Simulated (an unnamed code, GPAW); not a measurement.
# Optical spectrum of Sr3SiS (model structure), level by level

How far do the settings move the optical read-outs of Sr3SiS (model structure)? The cell was made here by substitution or stacking, whether or not such a phase is known. It was built so: All O replaced by S and Sn replaced by Si in the Pm-3m structure of Sr3SnO. The cell is first relaxed with the unnamed code.

Main program and level: GPAW 26.7.0; DFT, PBE, plane-wave PAW (GPAW data sets), scalar-relativistic, RPA, optical limit.

## 1. The starting structure

It takes space group Pm-3m (No. 221, cubic). The conventional cell has a = 5.184 Å, b = 5.184 Å, c = 5.184 Å, α = 90.00°, β = 90.00°, γ = 90.00°. Nearest to Sr lie 2 S at 2.59 Å and 8 Sr at 3.67 Å and 4 Si at 3.67 Å. Nearest to S lie 6 Sr at 2.59 Å. Nearest to Si lie 12 Sr at 3.67 Å. All O replaced by S and Sn replaced by Si in the Pm-3m structure of Sr3SnO. Farther neighbours and most contacts between anions are not listed.

## 2. Relaxation

The structure was built or cut out here, so it is relaxed before any spectrum is computed.

This step: DFT, PBE, plane-wave PAW, default files, scalar-relativistic, relaxation (unnamed code).

Contents of input.yaml:

```yaml
crystal:
  lattice:
    - [5.18416203, 0.0, 0.0]
    - [0.0, 5.18416203, 0.0]
    - [0.0, 0.0, 5.18416203]
  atoms:
    - { symbol: Sr, position: [0.5, 0.5, 0.0] }
    - { symbol: Sr, position: [0.5, 0.0, 0.5] }
    - { symbol: Sr, position: [0.0, 0.5, 0.5] }
    - { symbol: S, position: [0.5, 0.5, 0.5] }
    - { symbol: Si, position: [0.0, 0.0, 0.0] }
kpoints:
  mp_grid: { grid: [5, 5, 5] }
scf:
  occupations: { method: fermi_dirac, width: 0.05 }
hamiltonian:
  xc: pbe
output:
  forces: true
  stress: true
relax:
  f_tol: 0.02
  max_steps: 50
  cell: {}
```

Started as:

```console
$ dft run input.yaml --threads 1 --pin off --max-ram 4096MiB --backend cpu --events-out ev --progress --plain --runs-dir out
```

Numbers of over 12 decimals in the logs are rounded to 6 here.

Output:

```text
Engine: dft, aarch64-unknown-linux-gnu
Pseudopotentials: kind: paw
Pseudopotential: Sr, paw, valence charge 10, recommended cutoff 420 eV (normal), Sr.paw
Pseudopotential: S, paw, valence charge 6, recommended cutoff 420 eV (normal), S.paw
Pseudopotential: Si, paw, valence charge 4, recommended cutoff 420 eV (normal), Si.paw
Functional definition: PBE
  parameter kappa = 0.804
[...]
cell:  # Å, volume = 174.9918 Å³
    - [5.593358, 0, 0]
    - [0, 5.593358, 0]
    - [0, 0, 5.593358]
  atoms:
    - { symbol: Sr, position: [0.500000, 0.500000, 0] }
    - { symbol: Sr, position: [0.500000, 0, 0.500000] }
    - { symbol: Sr, position: [0, 0.500000, 0.500000] }
    - { symbol: S, position: [0.500000, 0.500000, 0.500000] }
    - { symbol: Si, position: [0, 0, 0] }
[key lines of the parts left out:]
SCF converged after 6 iterations
Free energy (F): -12174.335407 eV
Fermi energy:    6.525588 eV
P = ⅓ Tr σ = 0.0203 GPa (0.203 kbar)
```

Elapsed: 24 s, on 1 thread of Arm Neoverse N1, shared host; peak memory 0.38 GiB.

Relaxation path:

```tsv
step	energy less that of the first step (eV)	largest force component (eV/Å)	pressure (GPa)	volume (Å³)
1	0.0000	0.0000	12.10	139.33
2	-0.9605	0.0000	3.30	160.71
3	-1.0835	0.0000	0.87	170.50
4	-1.0948	0.0000	-0.16	175.89
5	-1.0953	0.0000	0.00	174.99
6*	-1.0985	0.0000	0.02	174.99
```

Relaxation steps marked * repeat the geometry before them on a plane-wave basis chosen anew for their cell, so energy and pressure can jump there.

The run keeps the 48 symmetry operations that it works with, so distortions that break them were not tested.

```tsv
conventional cell, symmetrised	before	after	change
a (Å)	5.184	5.593	+7.9 %
b (Å)	5.184	5.593	+7.9 %
c (Å)	5.184	5.593	+7.9 %
volume (Å³/atom)	27.87	35.00	+25.6 %
```

The relaxed structure:

```
Sr S Si
1.0
     5.59336    0.00000    0.00000
     0.00000    5.59336    0.00000
     0.00000    0.00000    5.59336
Sr S Si
3 1 1
Direct
  0.50000 0.50000 0.00000
  0.50000 0.00000 0.50000
  0.00000 0.50000 0.50000
  0.50000 0.50000 0.50000
  0.00000 0.00000 0.00000
```

The relaxation ends with a pressure of 0.02 GPa.

## 3. Ground state

First the ground state: is it a metal or has it a gap?

This step: DFT, PBE, plane-wave PAW (GPAW data sets), scalar-relativistic, ground state (GPAW 26.7.0).

Contents of gs.py:

```python
from ase import Atoms
from ase.dft.bandgap import bandgap
from gpaw import GPAW, PW, FermiDirac

atoms = Atoms(['Sr', 'Sr', 'Sr', 'S', 'Si'],
              cell=[[5.593357793300, 0.000000000000, 0.000000000000],
                    [0.000000000000, 5.593357793300, 0.000000000000],
                    [0.000000000000, 0.000000000000, 5.593357793300]],
              scaled_positions=[[0.500000000000, 0.500000000000, 0.000000000000],
                                [0.500000000000, 0.000000000000, 0.500000000000],
                                [1.000000000000, 0.500000000000, 0.500000000000],
                                [0.500000000000, 0.500000000000, 0.500000000000],
                                [1.000000000000, 1.000000000000, 1.000000000000]],
              pbc=[True, True, True])
atoms.calc = GPAW(mode=PW(500), xc='PBE', kpts={'size': (4, 4, 4), 'gamma': True},
                  occupations=FermiDirac(0.05), maxiter=150, txt='gs.txt')
print('energy (eV)', atoms.get_potential_energy())
print('Fermi level (eV)', atoms.calc.get_fermi_level())
print('valence electrons', atoms.calc.get_number_of_electrons())
print('gap (eV)', bandgap(atoms.calc, output=None)[0])
print('direct gap (eV)', bandgap(atoms.calc, direct=True, output=None)[0])
atoms.calc.write('gs.gpw')
```

Started as:

```console
$ OMP_NUM_THREADS=1 python gs.py
```

Output:

```text
__  _  _
 | _ |_)|_||  |
 |__||  | ||/\| - 26.7.0

Versions:
  Python: 3.12.14
  ASE:    3.29.0
  Numpy:  2.5.5
  Scipy:  1.18.1
  Libxc:  7.0.0

Input parameters:
  mode=PW(ecut=500.0),
  kpts=MonkhorstPack(size=(4, 4, 4), gamma=True),
  maxiter=150,
  occupations=Occupations(name='fermi-dirac', width=0.05, fixmagmom=False),
  xc=XC(name='PBE')

Diagonalizing LCAO Hamiltonian
Converting LCAO to pw mode
[...]
| band index |      eig [eV] | occ [0-2] |
|          0 |       -31.488 |     2.000 |
|        ... |               |           |
|         13 |        -1.501 |     2.000 |
|         14 |         1.032 |     2.000 |
[...]
|         21 |         5.036 |     0.242 |
|         22 |         5.036 |     0.242 |

No gap
No difference between direct/indirect transitions

--- standard output ---
energy (eV) -18.264152
Fermi level (eV) 4.936718
valence electrons 40.0
gap (eV) 0.0
direct gap (eV) 0.0
[key lines of the parts left out:]
Converged in 11 steps
Free energy:     -18.266674
dipole moment: (34.187742, -9.729113, -9.729113)  # |e|*Ang
```

Read-outs, printed or worked out from the files:

| Property | Result |
| --- | --- |
| energy | -18.26 eV |
| Fermi energy | 4.937 eV |
| electrons | 40 |

There are states at the Fermi level within the smearing, so the occupations stay smeared and the carriers get a Drude term.

## 4. Bands for the response

At the fixed density, many empty bands are solved on the mesh of the response, since the spectrum sums over them.

This step: DFT, PBE, plane-wave PAW (GPAW data sets), scalar-relativistic, bands at fixed density (GPAW 26.7.0).

Contents of nscf.py:

```python
from ase.dft.bandgap import bandgap
from gpaw import GPAW, FermiDirac

calc = GPAW('gs.gpw').fixed_density(kpts={'size': (6, 6, 6), 'gamma': True}, nbands=82, convergence={'bands': 76},
                                    occupations=FermiDirac(0.05), txt='nscf.txt')
print('gap (eV)', bandgap(calc, output=None)[0])
print('direct gap (eV)', bandgap(calc, direct=True, output=None)[0])
print('top band over the Fermi level (eV)', min(calc.get_eigenvalues(kpt=k)[75] for k in range(len(calc.get_ibz_k_points()))) - calc.get_fermi_level())
calc.write('full.gpw', mode='all')
```

Started as:

```console
$ OMP_NUM_THREADS=1 python nscf.py
```

Output:

```text
Diagonalizing LCAO Hamiltonian
Converting LCAO to pw mode
convergence criteria:
- Maximum integral of absolute [eigenst]ate change: 4e-08 eV^2 / valence electron
maximum number of iterations: 150

SCF iterations
|iter     |      energy | eigst |  dens |
|iter:   1||             | +3.63 |       |
|iter:   2||             | +2.34 |       |
|iter:   3||             | +1.35 |       |
[...]
|iter:  16||             | -6.94 |       |
|iter:  17||             | -7.39 |       |
|iter:  18||             | -7.66c|       |
SCF steps: 18
  __  _  _
 | _ |_)|_||  |
 |__||  | ||/\| - 26.7.0

Versions:
  Python: 3.12.14
  ASE:    3.29.0
  Numpy:  2.5.5
  Scipy:  1.18.1
  Libxc:  7.0.0

Input parameters:
  mode=PW(ecut=500.0),
  convergence={'bands': 76},
  gpts=array([30, 30, 30]),
  kpts=MonkhorstPack(size=(6, 6, 6), gamma=True),
  maxiter=150,
  nbands=82,
  occupations=Occupations(name='fermi-dirac', width=0.05, fixmagmom=False),
  parallel={},
  xc=XC(name='PBE')

--- standard output ---
gap (eV) 0.0
direct gap (eV) 0.0
top band over the Fermi level (eV) 19.057879
```

## 5. Dielectric function, RPA

Local fields let the induced charge screen the field inside the cell, which as a rule lowers ε, most along directions where the density is uneven.

This step: DFT, PBE, plane-wave PAW (GPAW data sets), scalar-relativistic, RPA, optical limit (GPAW 26.7.0).

Contents of df.py:

```python
from gpaw.response.df import DielectricFunction

df = DielectricFunction('full.gpw', frequencies={'type': 'nonlinear', 'domega0': 0.03, 'omega2': 8},
                        ecut=60,
                        eta=0.2,
                        nbands=76,
                        rate=0.1,
                        txt='df.txt')
for direction in ['x']:
    df.get_dielectric_function(xc='RPA', direction=direction, filename=f'df_{direction}.csv')
```

Started as:

```console
$ OMP_NUM_THREADS=1 python df.py
```

Output:

```text
Using integrator: PointIntegrator
NonLinearFrequencyDescriptor(from 0.000 to 57.539 eV, 483 points)
Nonperiodic BCs:  [False False False]
Using integrator: PointIntegrator
NonLinearFrequencyDescriptor(from 0.000 to 57.539 eV, 483 points)
Nonperiodic BCs:  [False False False]
Using integrator: PointIntegrator

Calculating chi0 body with:
    Ground state adapter containing:
    Number of spins: 1
    Number of kpoints: 216
    Number of irreducible kpoints: 20
    Number of completely occupied states: 17
    Number of partially occupied states: 26

[...]
Integral kind: spectral function wings

Calculating drude chi0 with:
    Number of frequency points:483
    Plasma frequency decay rate: 0.1 eV

    Ground state adapter containing:
    Number of spins: 1
    Number of kpoints: 216
    Number of irreducible kpoints: 20
    Number of completely occupied states: 17
    Number of partially occupied states: 26

Symmetries of q_c:
    Direct symmetries (Uq -> q): 48
    Indirect symmetries (TUq -> q): 0
In total 48 allowed symmetries.

20 groups of equivalent kpoints. 90.740741% reduction.

Integral kind: intraband
Plasma frequency:
[[0.17-0.j 0.  +0.j 0.  +0.j]
 [0.  +0.j 0.17-0.j 0.  +0.j]
 [0.  +0.j 0.  +0.j 0.17-0.j]]
```

Read-outs, printed or worked out from the files:

- centre of weight of the strongest loss peak in the window: 11.74 eV

Sum at mesh points, not converged in k. Im ε, E ∥ x against photon energy; read off at these points:

```tsv
photon energy (eV)	Im ε, E ∥ x
0.50	21.4
1.00	11.5
1.50	10.4
2.00	10.2
2.50	10.4
3.00	6.83
3.50	4.51
4.00	3.78
4.50	3.39
5.00	3.43
5.50	2.39
6.00	1.50
6.50	1.41
7.00	1.35
7.50	2.12
7.79	2.42
8.00	2.15
8.50	1.70
9.00	1.71
9.50	1.46
10.00	0.934
10.50	0.791
11.00	0.582
11.50	0.738
12.00	0.657
12.50	0.392
13.00	0.325
13.50	0.290
14.00	0.294
14.50	0.285
15.00	0.281
15.50	0.238
16.00	0.238
16.50	0.269
17.00	0.329
17.50	0.372
18.00	0.283
18.50	0.293
```

## 6. ALDA kernel

ALDA on top of RPA lets exchange and correlation respond too.

This step: DFT, PBE, plane-wave PAW (GPAW data sets), scalar-relativistic, linear-response TDDFT with the ALDA kernel, optical limit (GPAW 26.7.0).

df.py: that of step 5 with these lines changed.

```diff
@@ -9,2 +9,2 @@
 for direction in ['x']:
-    df.get_dielectric_function(xc='RPA', direction=direction, filename=f'df_{direction}.csv')
+    df.get_dielectric_function(xc='ALDA', direction=direction, filename=f'df_{direction}.csv')
```

Started as:

```console
$ OMP_NUM_THREADS=1 python df.py
```

Output:

```text
Using integrator: PointIntegrator
NonLinearFrequencyDescriptor(from 0.000 to 57.539 eV, 483 points)
Nonperiodic BCs:  [False False False]
Using integrator: PointIntegrator
NonLinearFrequencyDescriptor(from 0.000 to 57.539 eV, 483 points)
Nonperiodic BCs:  [False False False]
Using integrator: PointIntegrator

Calculating chi0 body with:
    Ground state adapter containing:
    Number of spins: 1
    Number of kpoints: 216
    Number of irreducible kpoints: 20
    Number of completely occupied states: 17
    Number of partially occupied states: 26

[...]
Integral kind: spectral function wings

Calculating drude chi0 with:
    Number of frequency points:483
    Plasma frequency decay rate: 0.1 eV

    Ground state adapter containing:
    Number of spins: 1
    Number of kpoints: 216
    Number of irreducible kpoints: 20
    Number of completely occupied states: 17
    Number of partially occupied states: 26

Symmetries of q_c:
    Direct symmetries (Uq -> q): 48
    Indirect symmetries (TUq -> q): 0
In total 48 allowed symmetries.

20 groups of equivalent kpoints. 90.740741% reduction.

Integral kind: intraband
Plasma frequency:
[[0.17-0.j 0.  +0.j 0.  +0.j]
 [0.  +0.j 0.17-0.j 0.  +0.j]
 [0.  +0.j 0.  +0.j 0.17-0.j]]
```

Read-outs, printed or worked out from the files:

| Quantity | Value |
| --- | --- |
| centre of weight of the strongest loss peak in the window | 11.56 eV |

The runs together. Table of Im ε by photon energy; read off at these points:

```tsv
photon energy (eV)	base run	ALDA kernel
0.50	21.4	22.1
1.00	11.5	12.4
1.50	10.4	11.6
2.00	10.2	11.5
2.50	10.4	11.6
3.00	6.83	6.90
3.50	4.51	4.27
4.00	3.78	3.76
4.50	3.39	3.44
5.00	3.43	3.22
5.50	2.39	2.21
6.00	1.50	1.53
6.50	1.41	1.50
7.00	1.35	1.48
7.50	2.12	2.48
7.79	2.42	2.65
8.00	2.15	2.22
8.50	1.70	1.76
9.00	1.71	1.67
9.50	1.46	1.32
10.00	0.934	0.849
10.50	0.791	0.738
11.00	0.582	0.577
11.50	0.738	0.739
12.00	0.657	0.542
12.50	0.392	0.367
13.00	0.325	0.319
13.50	0.290	0.288
14.00	0.294	0.279
14.50	0.285	0.271
15.00	0.281	0.288
15.50	0.238	0.254
16.00	0.238	0.281
16.50	0.269	0.306
17.00	0.329	0.374
17.50	0.372	0.366
18.00	0.283	0.252
18.50	0.293	0.289
```

The centre of weight of the strongest loss peak goes from 11.7 to 11.6 eV.

The most distinct maxima of the Im ε (base run) lie at 2.47 and 7.79 eV, the highest at 2.47 eV. 

## 7. Results

```json
{
  "centre of weight of the strongest loss peak in the window, first axis": "11.7 eV"
}
```

In words: The centre of weight of the loss peak moves in “ALDA kernel” (-2 %). The carriers' damping of 0.1 eV is typed, not computed; it shapes the response at the lowest energies. The curves end at 19 eV, about where the summed bands run out. The cell grew by 26 % in the relaxation, which can come from the guessed start or, where layers or molecules are weakly bound, from the missing dispersion term; a larger cell lowers ε. GPAW's carrier term has the form −ωp²/(ω + i·rate)², which damps like twice the rate and fails at low energy, so the curves leave the lowest energies out. In the base run the sum runs over mesh points 0.19 Å⁻¹ apart with no interpolation, so peaks are partly noise of the mesh, and the Drude plasma energy, a sum over the Fermi surface, isn't converged.

[Machine, clock and banner lines and Python warnings are left out of the logs.]

[Logs are printed without paths, hosts, clocks, repeated set-up lines and the standing remarks that a program may print on its own settings, such as how far it seeks lower states.]

[Hosts, paths, dates, database ids (printed as entryN), source tags and the programs' standing remarks are cut or masked in the printed files.]
